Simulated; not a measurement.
# Ru (P6_3/mmc, 2 atoms in the cell): energy less the reference against volume, fitted and tested on a withheld row

System: Ru (P6_3/mmc, 2 atoms in the cell), 2 Ru in the cell. From the study “Phonons of Ru (P6_3/mmc, 2 atoms in the cell) against volume”.

Method: DFT PBEsol, scalar-relativistic, plane waves, PAW; PAW set soft_1. Settings shared by all rows: cutoff 420 eV. The PAW files were made for PBE; the program adapts parts of them to the functional of the run, but their partial waves stay those of PBE, an approximation that was not tested in this session. Only the zone centre was solved, so an instability at another wavevector cannot show here.

Each row is one cell with its response, relaxed at fixed volume as far as symmetry leaves anything free; energies are extrapolated to zero smearing, and E0 is that at rest; shape and atoms are relaxed in each cell where symmetry leaves them free; all runs use 18×18×12 k points and Methfessel-Paxton smearing of 0.2 eV.

The table, with one value held back:

```
volume (Å³/atom)  energy less the reference (meV/atom)
          11.987                                 177.0
          12.254                                 108.6
           12.52                                  58.6
          12.787                                  25.0
          13.053                                   6.0
          13.186                                   1.5
          13.319                                   0.0
          13.586                                   5.6
          13.852                                  21.4
          14.119                                     ?
```

Q: What energy less the reference should the row at volume = 14.119 Å³/atom hold? Fit a suitable law to the other rows.

**Law.** Energy against volume follows the Birch–Murnaghan form, which is a polynomial in the Eulerian strain: third order, a cubic in t = (V/13.186)^(−2/3) − 1. In symbols, E = c0 + c1 t + c2 t² + c3 t³, with energy less the reference in meV/atom.

**Fit.** Least squares on 9 rows gives c0 = 1.4865, c1 = 443.504, c2 = 33207.2 and c3 = 12228.2.

```
volume (Å³/atom)           t  computed     fit  computed − fit
          11.987    0.065618     177.0  177.03           -0.03
          12.254    0.050083     108.6  108.53            0.07
           12.52    0.035156      58.6   58.65           -0.05
          12.787    0.020696      25.0   25.00            0.00
          13.053   0.0067813       6.0    6.02           -0.02
          13.186           0       1.5    1.49            0.01
          13.319  -0.0066683       0.0    0.00            0.00
          13.586   -0.019726       5.6    5.57            0.03
          13.852   -0.032316      21.4   21.42           -0.02
```

The slope vanishes at t = -0.006703, so the minimum lies at V = 13.186 × (1 + t)^(−3/2) = 13.32 Å³/atom. There B = V d²E/dV² = (4/9)(1 + t)² (d²E/dt²) / V = 348 GPa.

**Prediction.** At volume = 14.119 Å³/atom, t = -0.044554, so the law predicts 46.56 meV/atom. The computed value is 46.5 meV/atom, within one unit of its last digit of the prediction. The row lies beyond the fitted rows, so this is an extrapolation. The miss is of the size of the rounding of the printed values.

Measured cost of this study's runs, whether or not they are used above (PBEsol, Ru, 2 atoms, cutoff 420 eV), all on 4 threads of Arm Neoverse V1, shared host:

| run | k-mesh | runs | wall time |
| --- | --- | --- | --- |
| cell relaxation | 18×18×10 | 1 | 8.9 s |
| cell relaxation | 18×18×12 | 10 | 6.9 to 9 s each |
| DFPT phonons | 18×18×12 | 10 | 27 to 31 s each |

[Logs are printed without paths, hosts, clocks, repeated set-up lines and the standing remarks that a program may print on its own settings, such as how far it seeks lower states.]

[Hosts, paths, dates, database ids (printed as entryN), source tags and the programs' standing remarks are cut or masked in the printed files.]
